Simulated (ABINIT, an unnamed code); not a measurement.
# YbAs (Fm-3m): phonons by linear response, part 3 of 4

Aim: the phonon dispersion of YbAs (Fm-3m), checked by a second program.

ABINIT 10.8.3; DFT PBEsol, scalar-relativistic, plane waves, PseudoDojo norm-conserving, 4f in core pseudopotentials (the lanthanide files made for PBE).

So far. Step 4 (Ground state): The cell stands at -0.83 GPa: the relaxation ran with a smoothed and higher cutoff, and the difference is a stress of the finite basis. Step 5 (Linear response at Γ): The acoustic modes at Γ come out as far as 6.2 cm⁻¹ from zero, where they should vanish, a small numerical error. The relaxed cell has a = 5.638 Å (conventional setting).

### 7. Interpolated phonon bands

anaddb transforms the dynamical matrices to force constants and back along the path; points of the mesh come back as solved, but for the sum rule and, in polar crystals, the LO-TO term at Γ; the rest is interpolation.

The input, anaddb.abi:

```
ddb_filepath "all_DDB"
output_file "anaddb.abo"
outdata_prefix "anaddb"
ifcflag 1
ngqpt 2 2 2
nqshft 1
q1shft 0.0 0.0 0.0
asr 1
chneut 0
dipdip 0
dipquad 0
quadquad 0
enunit 0
eivec 0
nph1l 62
qph1l 
    0.0 0.0 0.0 1.0
    0.05 0.0 0.05 1.0
    0.1 0.0 0.1 1.0
    0.15 0.0 0.15 1.0
    0.2 0.0 0.2 1.0
    0.25 0.0 0.25 1.0
    0.3 0.0 0.3 1.0
    0.35 0.0 0.35 1.0
    0.4 0.0 0.4 1.0
    0.45 0.0 0.45 1.0
    0.5 0.0 0.5 1.0
    0.5125 0.025 0.5125 1.0
    0.525 0.05 0.525 1.0
    0.5375 0.075 0.5375 1.0
    0.55 0.1 0.55 1.0
    0.5625 0.125 0.5625 1.0
    0.575 0.15 0.575 1.0
    0.5875 0.175 0.5875 1.0
    0.6 0.2 0.6 1.0
    0.6125 0.225 0.6125 1.0
    0.625 0.25 0.625 1.0
    0.375 0.375 0.75 1.0
    0.3375 0.3375 0.675 1.0
    0.3 0.3 0.6 1.0
    0.2625 0.2625 0.525 1.0
    0.225 0.225 0.45 1.0
    0.1875 0.1875 0.375 1.0
    0.15 0.15 0.3 1.0
    0.1125 0.1125 0.225 1.0
    0.075 0.075 0.15 1.0
    0.0375 0.0375 0.075 1.0
    0.0 0.0 0.0 1.0
    0.05 0.05 0.05 1.0
    0.1 0.1 0.1 1.0
    0.15 0.15 0.15 1.0
    0.2 0.2 0.2 1.0
    0.25 0.25 0.25 1.0
    0.3 0.3 0.3 1.0
    0.35 0.35 0.35 1.0
    0.4 0.4 0.4 1.0
    0.45 0.45 0.45 1.0
    0.5 0.5 0.5 1.0
    0.5 0.475 0.525 1.0
    0.5 0.45 0.55 1.0
    0.5 0.425 0.575 1.0
    0.5 0.4 0.6 1.0
    0.5 0.375 0.625 1.0
    0.5 0.35 0.65 1.0
    0.5 0.325 0.675 1.0
    0.5 0.3 0.7 1.0
    0.5 0.275 0.725 1.0
    0.5 0.25 0.75 1.0
    0.5 0.225 0.725 1.0
    0.5 0.2 0.7 1.0
    0.5 0.175 0.675 1.0
    0.5 0.15 0.65 1.0
    0.5 0.125 0.625 1.0
    0.5 0.1 0.6 1.0
    0.5 0.075 0.575 1.0
    0.5 0.05 0.55 1.0
    0.5 0.025 0.525 1.0
    0.5 0.0 0.5 1.0
```

The input, mrgddb.in:

```
all_DDB
merged
3
dfpt_gammao_DDB
dfpt_qo_DS1_DDB
dfpt_qo_DS2_DDB
```

Run with:

```
> mrgddb < mrgddb.in > mrgddb.log
> OMP_NUM_THREADS=1 anaddb anaddb.abi > anaddb.log
```

anaddb.abo, the main output file:

```text
[banners, grids, parts of the stress and lines that vanish by symmetry left out]
-outvars_anaddb: echo values of input variables ----------------------

 Flags :
[...]
Phonon wavevector (reduced coordinates) :  0.00000  0.00000  0.00000
 Phonon energies in Hartree :
[...]
Phonon frequencies in cm-1    :
-  0.000000E+00  0.000000E+00  0.000000E+00  1.758761E+02  1.758761E+02
-  1.758761E+02
[...]
Phonon wavevector (reduced coordinates) :  0.05000  0.00000  0.05000
 Phonon energies in Hartree :
[...]
Phonon frequencies in cm-1    :
-  1.617768E+01  1.617768E+01  2.902729E+01  1.753641E+02  1.762969E+02
-  1.762969E+02
[...]
Phonon wavevector (reduced coordinates) :  0.10000  0.00000  0.10000
 Phonon energies in Hartree :
[...]
Phonon frequencies in cm-1    :
-  3.133903E+01  3.133903E+01  5.649681E+01  1.739131E+02  1.773948E+02
-  1.773948E+02
[...]
Phonon wavevector (reduced coordinates) :  0.15000  0.00000  0.15000
 Phonon energies in Hartree :
[...]
Phonon frequencies in cm-1    :
-  4.460992E+01  4.460992E+01  8.069985E+01  1.719167E+02  1.787409E+02
-  1.787409E+02
[...]
Phonon wavevector (reduced coordinates) :  0.20000  0.00000  0.20000
 Phonon energies in Hartree :
[...]
Phonon frequencies in cm-1    :
-  5.537559E+01  5.537559E+01  9.946735E+01  1.705073E+02  1.798067E+02
-  1.798067E+02
  Phonon wavevector (reduced coordinates) :  0.25000  0.00000  0.25000
 Phonon energies in Hartree :
[...]
Phonon frequencies in cm-1    :
-  6.335574E+01  6.335574E+01  1.100751E+02  1.718186E+02  1.801617E+02
-  1.801617E+02
  Phonon wavevector (reduced coordinates) :  0.30000  0.00000  0.30000
 Phonon energies in Hartree :
[...]
Phonon frequencies in cm-1    :
-  6.862936E+01  6.862936E+01  1.113687E+02  1.770240E+02  1.796333E+02
-  1.796333E+02
  Phonon wavevector (reduced coordinates) :  0.35000  0.00000  0.35000
 Phonon energies in Hartree :
[...]
Phonon frequencies in cm-1    :
-  7.160572E+01  7.160572E+01  1.061705E+02  1.783779E+02  1.783779E+02
-  1.840552E+02
  Phonon wavevector (reduced coordinates) :  0.40000  0.00000  0.40000
 Phonon energies in Hartree :
[...]
Phonon frequencies in cm-1    :
-  7.293348E+01  7.293348E+01  9.866760E+01  1.768375E+02  1.768375E+02
-  1.902651E+02
  Phonon wavevector (reduced coordinates) :  0.45000  0.00000  0.45000
 Phonon energies in Hartree :
[...]
Phonon frequencies in cm-1    :
-  7.333773E+01  7.333773E+01  9.237712E+01  1.755860E+02  1.755860E+02
-  1.943050E+02
  Phonon wavevector (reduced coordinates) :  0.50000  0.00000  0.50000
 Phonon energies in Hartree :
[...]
Phonon frequencies in cm-1    :
-  7.339812E+01  7.339812E+01  8.992824E+01  1.751061E+02  1.751061E+02
-  1.956892E+02
  Phonon wavevector (reduced coordinates) :  0.51250  0.02500  0.51250
 Phonon energies in Hartree :
[...]
Phonon frequencies in cm-1    :
-  7.352402E+01  7.388305E+01  8.996251E+01  1.750566E+02  1.751990E+02
-  1.956859E+02
  Phonon wavevector (reduced coordinates) :  0.52500  0.05000  0.52500
 Phonon energies in Hartree :
[...]
Phonon frequencies in cm-1    :
-  7.389849E+01  7.530889E+01  9.006323E+01  1.749086E+02  1.754744E+02
-  1.956754E+02
  Phonon wavevector (reduced coordinates) :  0.53750  0.07500  0.53750
 Phonon energies in Hartree :
[...]
Phonon frequencies in cm-1    :
-  7.451198E+01  7.759427E+01  9.022427E+01  1.746627E+02  1.759213E+02
-  1.956563E+02
[...]
Phonon wavevector (reduced coordinates) :  0.50000  0.47500  0.52500
 Phonon energies in Hartree :
[...]
Phonon frequencies in cm-1    :
-  9.748071E+01  9.762962E+01  1.491486E+02  1.684556E+02  1.697311E+02
-  2.003624E+02
  Phonon wavevector (reduced coordinates) :  0.50000  0.45000  0.55000
 Phonon energies in Hartree :
[...]
Phonon frequencies in cm-1    :
-  9.660660E+01  9.715894E+01  1.452184E+02  1.683831E+02  1.726149E+02
-  1.994645E+02
  Phonon wavevector (reduced coordinates) :  0.50000  0.42500  0.57500
 Phonon energies in Hartree :
[...]
Phonon frequencies in cm-1    :
-  9.528149E+01  9.637391E+01  1.401058E+02  1.682504E+02  1.760128E+02
-  1.980977E+02
  Phonon wavevector (reduced coordinates) :  0.50000  0.40000  0.60000
 Phonon energies in Hartree :
[...]
Phonon frequencies in cm-1    :
-  9.368913E+01  9.529728E+01  1.344003E+02  1.680312E+02  1.793927E+02
-  1.964442E+02
  Phonon wavevector (reduced coordinates) :  0.50000  0.37500  0.62500
 Phonon energies in Hartree :
[...]
Phonon frequencies in cm-1    :
-  9.205870E+01  9.399420E+01  1.284491E+02  1.676874E+02  1.825123E+02
-  1.947275E+02
  Phonon wavevector (reduced coordinates) :  0.50000  0.35000  0.65000
 Phonon energies in Hartree :
[...]
Phonon frequencies in cm-1    :
-  9.063319E+01  9.258091E+01  1.225627E+02  1.671948E+02  1.852312E+02
-  1.931679E+02
[...]
Phonon wavevector (reduced coordinates) :  0.50000  0.02500  0.52500
 Phonon energies in Hartree :
[...]
Phonon frequencies in cm-1    :
-  7.371455E+01  7.429567E+01  8.999598E+01  1.749358E+02  1.753629E+02
-  1.956820E+02
  Phonon wavevector (reduced coordinates) :  0.50000  0.00000  0.50000
 Phonon energies in Hartree :
[...]
Phonon frequencies in cm-1    :
-  7.339812E+01  7.339812E+01  8.992824E+01  1.751061E+02  1.751061E+02
-  1.956892E+02
-
```

Read from the output:

```
lowest frequency on the path : 0 cm⁻¹
```

Anaddb. Phonon branches along the path, in cm⁻¹:

| point | branch 1 | branch 2 | branch 3 | branch 4 | branch 5 | branch 6 |
| --- | --- | --- | --- | --- | --- | --- |
| Γ | 0 | 0 | 0 | 176 | 176 | 176 |
| halfway | 63 | 63 | 110 | 172 | 180 | 180 |
| X | 73 | 73 | 90 | 175 | 175 | 196 |
| halfway | 76 | 84 | 91 | 174 | 177 | 196 |
| U | 84 | 92 | 106 | 170 | 182 | 195 |
| jump to K | 84 | 92 | 106 | 170 | 182 | 195 |
| halfway | 73 | 83 | 119 | 164 | 184 | 186 |
| Γ | 0 | 0 | 0 | 176 | 176 | 176 |
| halfway | 70 | 70 | 106 | 172 | 172 | 189 |
| L | 98 | 98 | 151 | 168 | 168 | 201 |
| halfway | 92 | 94 | 128 | 168 | 182 | 195 |
| W | 89 | 89 | 108 | 165 | 190 | 190 |
| halfway | 80 | 91 | 91 | 171 | 181 | 195 |
| X | 73 | 73 | 90 | 175 | 175 | 196 |

The phonon branches as a text plot (rows in cm⁻¹):

```
    197 |           *********                ***********    *****
    188 |        ***       ******          **          ******
    180 |***********   ****     ***********         ***      ***
    171 | ******    ********      ****   **************     *****
    163 |                   ******                     *****
    155 |                                        *
    146 |                                      ** **
    138 |                                     *     **
    130 |                   ****                      *
    121 |                  *    *            *         **
    113 |      **                                        *
    105 |        *       **      *          *             ***
     96 |    **   ***   *    **                *********     *
     88 |            ***********           *  *        **********
     79 |   *         *****    ** **         *               ***
     71 |       *******         **        * *                  **
     63 |      *                 *
     54 |  * **                   ***      *
     46 |   *                     **     **
     38 |                           *
     29 | **                         *   *
     21 |                            *  *
     13 | *                             *
      4 |*                            **
         Γ           X  U|K            Γ         L        W     X
```

All branches are real along the path.

### 8. Sums over the zone

Sums over the zone need many more wavevectors than were solved, so the interpolation is sampled on a dense mesh.

The input, anaddb.abi:

```
ddb_filepath "all_DDB"
output_file "anaddb.abo"
outdata_prefix "anaddb"
ifcflag 1
ngqpt 2 2 2
nqshft 1
q1shft 0.0 0.0 0.0
asr 1
chneut 0
dipdip 0
dipquad 0
quadquad 0
prtdos 2
ng2qpt 14 14 14
dosdeltae 4.5563e-06
ntemper 11
temperinc 100.0
tempermin 0.0
```

Run with:

```
> OMP_NUM_THREADS=1 anaddb anaddb.abi > anaddb.log
```

anaddb.abo, the main output file:

```text
-outvars_anaddb: echo values of input variables ----------------------

 Flags :
     ifcflag         1
 Miscellaneous information :
         asr         1
      chneut         0
 Interatomic Force Constants Inputs :
      dipdip         0
     dipquad         0
    quadquad         0
      ifcana         0
      ifcout         0
 Description of grid 1 :
        brav         1
       ngqpt         2         2         2
      nqshft         1
      q1shft
                     0.00000000E+00  0.00000000E+00  0.00000000E+00
 Phonon DOS information :
   dosdeltae  4.55630000E-06
    dossmear  4.55633525E-06
 Description of grid 2 (Fourier interp. or BZ sampling):
      ng2qpt        14        14        14
      ngrids         4
      q2shft         0.00000000E+00  0.00000000E+00  0.00000000E+00

================================================================================

 read the DDB information and perform some checks

  ==== Info on the Cryst% object ====
 Real(R)+Recip(G) space primitive vectors, cartesian coordinates (Bohr,Bohr^-1):
 R(1)=  0.0000000  5.3271016  5.3271016  G(1)= -0.0938597  0.0938597  0.0938597
 R(2)=  5.3271016  0.0000000  5.3271016  G(2)=  0.0938597 -0.0938597  0.0938597
 R(3)=  5.3271016  5.3271016  0.0000000  G(3)=  0.0938597  0.0938597 -0.0938597
 Unit cell volume ucvol=  3.0234510E+02 bohr^3
 Angles (23,13,12)=  6.00000000E+01  6.00000000E+01  6.00000000E+01 degrees
 Time-reversal symmetry is present
 Reduced atomic positions [iatom, xred, symbol]:
    1)    0.0000000  0.0000000  0.0000000  Yb
    2)    0.5000000  0.5000000  0.5000000  As

 DDB file with 3 blocks has been read.

================================================================================

 Calculation of the interatomic forces

       Homogeneous q point set in the B.Z.
 Grid q points  :        8
  1)   0.00000000E+00  0.00000000E+00  0.00000000E+00
  2)   5.00000000E-01  0.00000000E+00  0.00000000E+00
  3)   0.00000000E+00  5.00000000E-01  0.00000000E+00
  4)   5.00000000E-01  5.00000000E-01  0.00000000E+00
  5)   0.00000000E+00  0.00000000E+00  5.00000000E-01
  6)   5.00000000E-01  0.00000000E+00  5.00000000E-01
  7)   0.00000000E+00  5.00000000E-01  5.00000000E-01
  8)   5.00000000E-01  5.00000000E-01  5.00000000E-01

 The interatomic forces have been obtained

================================================================================

 Calculation of phonon density of states

 Average speed of sound partial sums:     0.1515541478E-02 (at units)
-                                   =           3.3155 [km/s]

 Debye frequency from partial sums:     0.8801374664E-03 (Ha)
-                                 =     0.5791026335E+01 (THz)
-Debye temperature from partial sums:     0.2779254303E+03 (K)

 Average speed of sound:     0.1751806497E-02 (at units)
-                      =           3.8324 [km/s]

 Debye frequency from DOS:     0.1017346311E-02 (Ha)
-                        =     0.6693817164E+01 (THz)
-Debye temperature from DOS:     0.3212525566E+03 (K)

-
```

This step gave:

```yaml
share_of_modes_beyond_3i_cm_minus1_on_the_dense_interpolated_mesh: 0
zero_point_energy_per_atom: 25.49 meV
heat_capacity_at_300_k: 23.98 J/(mol atoms K)
vibrational_entropy_at_300_k: 37.55 J/(mol atoms K)
```

The phonon density of states has structure finer than the step of the table below, so its rows give means over 5 cm⁻¹, whole bins alone (the curve runs from -30 to 231 cm⁻¹). Peaks (cm⁻¹: height): 91.0: 0.169, 168.0: 0.165, 180.0: 0.125, 193.0: 0.132.

Tetrahedra. The phonon density of states by wavenumber; means over each step:

| wavenumber (cm⁻¹) | phonon density of states (1/cm⁻¹/cell) |
| --- | --- |
| 5 | 1.4e-5 |
| 10 | 5.5e-5 |
| 15 | 1.2e-4 |
| 20 | 2.3e-4 |
| 25 | 7.5e-4 |
| 30 | 0.00117 |
| 35 | 0.00179 |
| 40 | 0.00271 |
| 45 | 0.00356 |
| 50 | 0.00477 |
| 55 | 0.00655 |
| 60 | 0.00890 |
| 65 | 0.0124 |
| 70 | 0.0188 |
| 75 | 0.0386 |
| 80 | 0.0526 |
| 85 | 0.0714 |
| 90 | 0.125 |
| 95 | 0.0707 |
| 100 | 0.0126 |
| 105 | 0.0164 |
| 110 | 0.0249 |
| 115 | 0.0278 |
| 120 | 0.0265 |
| 125 | 0.0255 |
| 130 | 0.0222 |
| 135 | 0.0123 |
| 140 | 0.00747 |
| 145 | 0.00399 |
| 150 | 2.2e-4 |
| 155 | 0 |
| 160 | 8.7e-5 |
| 165 | 0.0573 |
| 170 | 0.115 |
| 175 | 0.0702 |
| 180 | 0.110 |
| 185 | 0.0887 |
| 190 | 0.0740 |
| 195 | 0.0785 |
| 200 | 0.00744 |
| 205 | 0 |

Harmonic thermodynamic functions per atom, summed over the density of states scaled to three modes an atom; melting is ignored. Thermodynamic functions:

| T (K) | F_vib (meV/atom) | S (J/mol-atom/K) | C_V (J/mol-atom/K) |
| --- | --- | --- | --- |
| 0 | 25.49 | 0 | 0 |
| 50 | 24.9 | 4.118 | 8.988 |
| 100 | 20.3 | 13.6 | 18.02 |
| 200 | -1.85 | 28.03 | 22.85 |
| 300 | -36.14 | 37.55 | 23.98 |
| 400 | -78.83 | 44.52 | 24.39 |
| 500 | -127.9 | 49.98 | 24.59 |
| 600 | -182.1 | 54.48 | 24.7 |
| 700 | -240.6 | 58.29 | 24.76 |
| 800 | -302.8 | 61.6 | 24.8 |
| 900 | -368.1 | 64.52 | 24.83 |
| 1000 | -436.4 | 67.14 | 24.85 |

At 300 K the heat capacity has reached 96 % of the Dulong-Petit value.

[end of part 3 of 4]

[Host names and launcher messages were left out of these logs when they were recorded.]

[Logs are printed without paths, hosts, clocks, repeated set-up lines and the standing remarks that a program may print on its own settings, such as how far it seeks lower states.]

[Hosts, paths, dates, database ids (printed as entryN), source tags and the programs' standing remarks are cut or masked in the printed files.]
